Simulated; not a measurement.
# The ZnS/ZnSe superlattice along [001]: levels across the interface, part 3 of 4

Wanted: how the levels line up in the ZnS/ZnSe superlattice along [001].

DFT, LDA, plane-wave PAW, scalar-relativistic; PAW set soft_1.

So far: The structure; Relaxing the atoms; Layer-resolved bands, DOS and potential.

### 3. Layer-resolved bands, DOS and potential (continued)

Shapes are the site's partial DOS without matrix elements, which overweights lines from ligand s bands. Table of intensity by emission energy less the core level's binding energy, zero at the valence-band maximum; read off at these points; 7 of 11 lines; values in % of the unpolarised maximum:

```
emission energy less the core level's binding energy (eV)  Zn L-alpha  S K-beta  S K-beta, E along x  S K-beta, E along y  S K-beta, E along z  S L2,3  Se K-beta valence
                                                   -15.50       0.269     0.313                0.314                0.314                0.310   0.158               1.74
                                                   -15.00       0.314     0.353                0.354                0.354                0.350   0.265               1.93
                                                   -14.50       0.381     0.416                0.418                0.418                0.414   0.932               2.17
                                                   -14.00       0.515     0.556                0.556                0.556                0.557    7.10               2.46
                                                   -13.50       0.838     0.833                0.828                0.828                0.843    32.2               2.79
                                                   -13.00        1.37      1.07                 1.06                 1.06                 1.09    84.7               3.11
                                                   -12.50        1.51     0.978                0.972                0.972                0.991    84.2               3.40
                                                   -12.00        1.13     0.805                0.807                0.807                0.801    19.9               3.69
                                                   -11.50       0.977     0.802                0.809                0.809                0.789    1.58               4.08
                                                   -11.00        1.09     0.904                0.914                0.914                0.884   0.384               4.62
                                                   -10.50        1.35      1.07                 1.08                 1.08                 1.04   0.214               5.35
                                                   -10.00        1.77      1.31                 1.33                 1.33                 1.27   0.141               6.33
                                                    -9.50        2.46      1.67                 1.70                 1.70                 1.61   0.103               7.69
                                                    -9.00        3.70      2.28                 2.33                 2.33                 2.18  0.0803               9.62
                                                    -8.50        6.34      3.51                 3.61                 3.61                 3.32  0.0680               12.5
                                                    -8.00        13.7      7.04                 7.30                 7.30                 6.53  0.0662               16.7
                                                    -7.50        37.8      18.2                 18.9                 18.9                 16.7   0.127               22.5
                                                    -7.00        83.8      32.4                 33.5                 33.5                 30.2   0.798               29.1
                                                    -6.66        99.9      32.1                 32.9                 32.9                 30.4    2.31               33.1
                                                    -6.50        95.7      29.6                 30.3                 30.3                 28.2    3.13               34.9
                                                    -6.00        53.3      27.7                 28.4                 28.4                 26.2    3.21               40.6
                                                    -5.50        20.9      39.7                 40.7                 40.7                 37.6    2.70               47.3
                                                    -5.00        10.3      43.9                 44.3                 44.3                 43.2    3.94               53.9
                                                    -4.50        6.38      38.5                 38.4                 38.4                 38.8    3.70               59.3
                                                    -4.00        4.41      44.9                 44.7                 44.7                 45.4    2.93               65.7
                                                    -3.50        3.52      66.7                 66.4                 66.4                 67.1    2.38               75.3
                                                    -3.00        3.07      87.1                 87.6                 87.6                 86.0    1.99               86.6
                                                    -2.50        2.75      98.5                 99.5                 99.5                 96.4    1.52               96.0
                                                    -2.26        2.62     100.0                  101                  101                 98.1    1.32               98.8
                                                    -2.00        2.47      98.1                 98.6                 98.6                 97.1    1.09               99.9
                                                    -1.50        2.11      83.4                 81.9                 81.9                 86.4   0.656               96.4
                                                    -1.00        1.65      56.5                 53.5                 53.5                 62.4   0.343               85.1
                                                    -0.50        1.15      30.1                 27.8                 27.8                 34.7   0.147               68.5
                                                     0.00       0.754      13.8                 12.8                 12.8                 15.8  0.0451               50.8
                                                     0.50       0.525      6.67                 6.32                 6.32                 7.37  0.0152               36.0
                                                     1.00       0.410      3.99                 3.84                 3.84                 4.28  0.0109               25.6
```

Window up to 5.4 eV. Shell moments, by row:

```
element  shell  occupied states an atom  centre of occupied part (eV)  rms width of occupied part (eV)  centre up to the window's top (eV)  rms width up to the window's top (eV)
     Zn     4s                   0.7429                        -7.277                             3.87                              -1.285                                  6.235
     Zn     3d                    9.978                        -6.547                            1.035                              -6.539                                  1.078
      S     3s                    1.841                        -11.92                             2.64                               -10.9                                  4.621
      S     3p                    5.233                         -3.29                            1.868                              -2.717                                  2.682
     Se     4s                    1.877                        -12.04                            2.527                              -11.25                                  4.217
     Se     4p                    5.185                        -2.857                            1.877                              -2.304                                   2.61
     Zn    4p*                    0.202                        -2.784                             1.59                               3.431                                  2.432
```

The spectra weight each projected shell by its atomic cross section (Dirac–Hartree–Slater) and angular factor, for unpolarised light with the analyser at 60° from the beam. Broadening, on top of any smearing of the DOS itself: a Gaussian of 0.45 eV and a Lorentzian of 0.05 eV plus 0 times the binding energy (full widths), Fermi edge at 20 K. Curves are cut 10 eV under the photon energy, above any shell that the free atom's threshold puts out of reach, or at the lower edge of the window: 11.2 eV at 21.2 eV, 15.6 eV at 40.8 eV, 15.6 eV at 100 eV, 15.6 eV at 1486.7 eV and 15.6 eV at 5950 eV. A star in tables and legends marks shells that hold the states left over by the projection (1.1 % of the filled ones), a stand-in for orbitals that the files don't project on. Dipole terms alone, which is rough above 3 keV; no background, satellites or final-state effects.

How the area divides among the shells (%):

```
shell  21.2 eV  40.8 eV  100 eV  1486.7 eV  5950 eV
Zn 4s      0.1      0.5     0.2        2.0      7.8
Zn 3d     30.1     87.2    92.6       69.2     23.5
 S 3s      0.0      2.5     1.4        6.0     14.7
 S 3p     24.2      4.2     4.2        4.2      2.9
Se 4s      0.0      0.9     0.8        6.8     29.1
Se 4p     45.4      4.7     0.8       11.7     21.7
```

Cross sections used, in Mb an electron:

```
shell  21.2 eV  40.8 eV  100 eV  1486.7 eV  5950 eV
Zn 4s    0.018    0.047   0.026     4.0e-4   2.2e-5
Zn 3d     0.39     0.76    0.78     0.0011   5.4e-6
 S 3s        -     0.21    0.12     9.8e-4   3.4e-5
 S 3p      1.1     0.14    0.13     2.5e-4   2.5e-6
Se 4s        -    0.075   0.065     0.0011   6.6e-5
Se 4p      2.0     0.14   0.027     6.9e-4   1.9e-5
```

Regions along c: ZnS middle from 2.6 to 6.5 Å, ZnSe middle from 13.4 to 17.4 Å.

The largest force component on a free atom is 0.001 eV/Å, so the atoms are at rest for these settings too.

### 4. An end member: ZnS

System of this step: ZnS. The structure is cubic, space group F-43m (No. 216). Conventional cell: a = 5.404 Å, b = 5.404 Å, c = 5.404 Å, α = 90.00°, β = 90.00°, γ = 90.00°. Zn has 4 S at 2.34 Å nearest. Nearest to S lie 4 Zn at 2.34 Å. Farther neighbours and most contacts between anions are not listed.

The pure end member fixes one end of the scale.

Input file input.yaml:

```yaml
crystal:
  lattice:
    - [3.8212050455, 0.0, 0.0]
    - [0.0, 3.8212050455, 0.0]
    - [0.0, 0.0, 5.404]
  atoms:
    - { symbol: Zn, position: [0.0, 0.0, 0.0] }
    - { symbol: S, position: [0.5, 0.0, 0.25] }
    - { symbol: Zn, position: [0.5, 0.5, 0.5] }
    - { symbol: S, position: [0.0, 0.5, 0.75] }
kpoints:
  mp_grid: { grid: [8, 8, 6] }
scf:
  occupations: { method: fermi_dirac, width: 0.02 }
  n_extra_bands: 8
hamiltonian:
  xc: lda
  pseudopotentials: { kind: paw, paw: { folder: soft_1 }, xc_functional: pbe }
output:
  forces: true
  stress: true
  write_potential: true
  volumetric_format: []
  dos:
    projected: true
    de: 0.05
    e_range: [-30, 12]
    nscf_kmesh: { grid: [12, 12, 8] }
```

Started as:

```
dft run input.yaml --threads 4 --pin off --max-ram 11264MiB --backend cpu --events-out ev --progress --plain --runs-dir out
```

Numbers of over 12 decimals in the logs are rounded to 6 here.

Output:

```text
[...]
Crystal: 4 atoms, lattice volume = 78.907 Å³
Basis set: ecut = 420 eV, 1523 PW (Γ)
Bands: 26, of which v1, the nominal top of the filled ones, is band 18 counted from 1 (17 counted from 0)
Symmetry: 16 space group operations
[...]
k-points: 60 of 384 (time reversal used)
[...]
SCF iter   1: F=—  HF=-8235.019552 eV  |F-HF|=—  |Δ(HF+E_count)|=         —  Δρ=3.81e-2  dr2=6.72e-1  ethr=3.10e-3  ⟨swp⟩=7.5  Hψ=9066  notcnv=0
[...]
SCF iter   8: F=-8234.815799 eV  HF=-8234.815799 eV  |F-HF|=1.17e-9  |Δ(HF+E_count)|=   6.99e-7  Δρ=1.18e-5  dr2=5.58e-8  ethr=2.78e-10  ⟨swp⟩=15.4  Hψ=13197  notcnv=0
SCF 1 converged in 8 iterations: F = -8234.815799 eV  dr2 = 5.58e-8
[...]
SCF converged after 8 iterations
Free energy (F): -8234.815799 eV
[...]
Internal energy: -8234.815799 eV  (E = F + TS)
E sigma→0 (E₀):  -8234.815799 eV
Fermi energy:    6.428998 eV
[...]
--- Stress (GPa, compression-positive) ---
       -4.553340       0.000000       0.000000
        0.000000      -4.553340       0.000000
       -0.000000       0.000000      -4.557617
  P = ⅓ Tr σ = -4.5548 GPa (-45.548 kbar)
--- Band table (eV; the first three rows and the last of 60) ---
  k-point 0: bands = [... 14 lower, 3.2410, 5.4904, 5.4905, 5.4905, 7.3432, 8.6764, 9.3714, 11.7093, ... 4 higher]
  k-point 1: bands = [... 14 lower, 3.3669, 4.8673, 5.2919, 5.2919, 8.0255, 8.8101, 9.4967, 11.3403, ... 4 higher]
  k-point 2: bands = [... 14 lower, 3.7195, 3.8480, 4.8069, 4.8069, 9.1160, 9.1968, 9.7873, 10.5780, ... 4 higher]
  k-point 59: bands = [... 14 lower, 2.6876, 2.6876, 2.7181, 2.7181, 11.0094, 11.0094, 11.3752, 11.3752, ... 4 higher]
```

Elapsed: 10 s, on 4 threads of Arm Neoverse V1, shared host; peak memory 0.42 GiB; 40 s of CPU time.

Numbers from this step:

| Item | Value |
| --- | --- |
| free energy | -8234.8158 eV |
| Fermi energy | 6.429 eV |
| symmetry operations | 16 |
| pressure | -4.555 GPa |
| gap on the k-mesh | 1.853 eV |
| share of occupied states in no projected shell | 0.0111 of the occupied states in the window |

From the valence-band maximum. Table of planar mean, electrostatic potential by z:

```
z (Å)  planar mean, electrostatic potential (eV)
 0.00                                      -5.13
 0.14                                      -4.85
 0.27                                      -4.11
 0.41                                      -3.12
 0.54                                      -2.24
 0.68                                      -1.81
 0.81                                      -1.91
 0.95                                      -2.31
 1.08                                      -2.75
 1.22                                      -3.02
 1.49                                      -3.02
 1.62                                      -2.75
 1.76                                      -2.31
 1.89                                      -1.91
 2.03                                      -1.81
 2.16                                      -2.24
 2.30                                      -3.12
 2.43                                      -4.11
 2.57                                      -4.85
 2.70                                      -5.13
 2.84                                      -4.85
 2.97                                      -4.11
 3.11                                      -3.12
 3.24                                      -2.24
 3.38                                      -1.81
 3.51                                      -1.91
 3.65                                      -2.31
 3.78                                      -2.75
 4.05                                      -3.08
 4.19                                      -3.02
 4.32                                      -2.75
 4.46                                      -2.31
 4.59                                      -1.91
 4.73                                      -1.81
 4.86                                      -2.24
 5.00                                      -3.12
 5.13                                      -4.11
 5.27                                      -4.85
```

The spectra weight each projected shell by its atomic cross section (Dirac–Hartree–Slater) and angular factor, for linear light with the analyser at 0° from the polarisation. Broadening, on top of any smearing of the DOS itself: a Gaussian of 0.45 eV and a Lorentzian of 0.05 eV plus 0.03 times the binding energy (full widths), Fermi edge at 20 K. Curves are cut 10 eV under the photon energy, above any shell that the free atom's threshold puts out of reach, or at the lower edge of the window: 11 eV at 21.2 eV, 14.6 eV at 40.8 eV, 14.6 eV at 1486.7 eV, 14.6 eV at 5414.7 eV and 14.6 eV at 5950 eV. Dipole terms alone, which is rough above 3 keV; no background, satellites or final-state effects.

Share of each shell in the spectrum's area (%), by photon energy:

```
shell  21.2 eV  40.8 eV  1486.7 eV  5414.7 eV  5950 eV
Zn 4s      0.1      1.2        2.9       13.6     14.7
Zn 3d     19.6     76.8       70.4       27.0     24.0
 S 3s      0.0     13.2       17.5       52.9     55.2
 S 3p     79.9      8.8        9.0        6.2      5.8
```

(Part 3 of 4 ends here.)

[Logs are printed without paths, hosts, clocks, repeated set-up lines and the standing remarks that a program may print on its own settings, such as how far it seeks lower states.]

[Hosts, paths, dates, database ids (printed as entryN), source tags and the programs' standing remarks are cut or masked in the printed files.]

[Maps of the electrostatic potential energy from the program leave out the sawtooth potential of an applied field or a dipole correction, so their vacuum need not be flat; work functions include it.]
